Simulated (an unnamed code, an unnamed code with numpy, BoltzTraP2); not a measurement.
## YbI2: electron mobility against temperature, fitted and tested on a withheld row

System: YbI2, 1 Yb and 2 I in the cell, space group P-3m1. Cell as run: a = 4.356, b = 4.356, c = 7.108 Å, angles 90.0, 90.0, 120.0°, 3 atoms. From the study “YbI2: polar coupling, polarons and model mobilities”.

Method: DFT PBEsol, scalar-relativistic, plane waves, PAW (unnamed code). Settings shared by all rows: cutoff 420 eV. The continuum model cannot tell whether a carrier traps itself on a few atoms, as holes do in many halides and oxides. These are closed-form models on parabolic, isotropic bands, good for trends. They leave out intervalley, optical deformation and piezoelectric scattering, so where polar coupling is weak the mobilities can be several times too high, for holes up to ten times. Semilocal functionals usually give gaps that are too small, and light masses that are too light along with them. Spin–orbit coupling is left out, which can shift and split bands of the heavier elements.

Polar modes alone.

The table, with one value held back:

| temperature (K) | electron mobility (cm²/Vs) |
| --- | --- |
| 100 | 120.0 |
| 150 | 78.2 |
| 200 | ? |
| 300 | 48.4 |
| 400 | 41.5 |
| 500 | 37.0 |
| 700 | 31.5 |

**Question.** Choose a law, fit it, and give the withheld electron mobility (temperature = 200 K).

**Law.** Phonon-limited mobilities often follow a power of the temperature over a limited range, a straight line of ln μ against ln T. Only rows from 200 K up are used. In symbols, ln μ = c0 + c1 ln T, with electron mobility in cm²/Vs.

**Fit.** Least squares on 4 rows: the means are 6.11525 for ln T and 3.66653 for ln μ; the sums about the means are Sxx = 0.384441 and Sxy = -0.19485. So c1 = Sxy/Sxx = -0.50684 and c0 = 3.66653 − c1 × 6.11525 = 6.766.

| temperature (K) | ln T | ln μ | computed | fit | computed − fit |
| --- | --- | --- | --- | --- | --- |
| 300 | 5.7038 | 3.8795 | 48.4 | 48.19 | 0.21 |
| 400 | 5.9915 | 3.7257 | 41.5 | 41.65 | -0.15 |
| 500 | 6.2146 | 3.6109 | 37.0 | 37.20 | -0.20 |
| 700 | 6.5511 | 3.4500 | 31.5 | 31.36 | 0.14 |

The exponent is c1 = -0.507, so μ goes as T^-0.51 over this range.

**Prediction.** At temperature = 200 K, ln T = 5.2983, the fit gives ln μ = 4.0806, so the law predicts 59.18 cm²/Vs. The computed value is 62.4 cm²/Vs, 3.22 above the prediction (5.4 % of it). The row lies beyond the fitted rows, so this is an extrapolation.

So the prediction fails: the law follows the fitted rows but not this one.

Measured cost of this study's runs, whether or not they are used above (PBEsol, YbI2, 3 atoms), all on 2 threads of Intel Xeon 6975P-C (Granite Rapids), shared host:

| program | run | k-mesh | cutoff | dense mesh | runs | wall time |
| --- | --- | --- | --- | --- | --- | --- |
| unnamed code | SCF | 6×6×4 | 420 eV | – | 2 | 2 to 8.1 s each |
| unnamed code | cell relaxation | 9×9×4 | 420 eV | – | 3 | 6.4 to 27 s each |
| unnamed code | SCF, dense-mesh levels and bands, from a saved state | 9×9×4 | 420 eV | 18×18×8 | 1 | 12 s |
| unnamed code | SCF and states at listed k-points, from a saved state | 9×9×4 | 420 eV | – | 1 | 9.9 s |
| BoltzTraP2 | BoltzTraP2 interpolation and integration | – | – | 18×18×8 | 1 | 3.5 s |
| unnamed code | relaxation of atoms and states at listed k-points | 6×6×4 | 420 eV | – | 6 | 5.2 to 9.1 s each |
| unnamed code | relaxation of atoms | 6×6×4 | 420 eV | – | 1 | 4.5 s |
| unnamed code | DFPT phonons | 9×9×4 | 420 eV | – | 1 | 2.3 min |

[Hosts, paths, dates, database ids (printed as entryN), source tags and the programs' standing remarks are cut or masked in the printed files.]
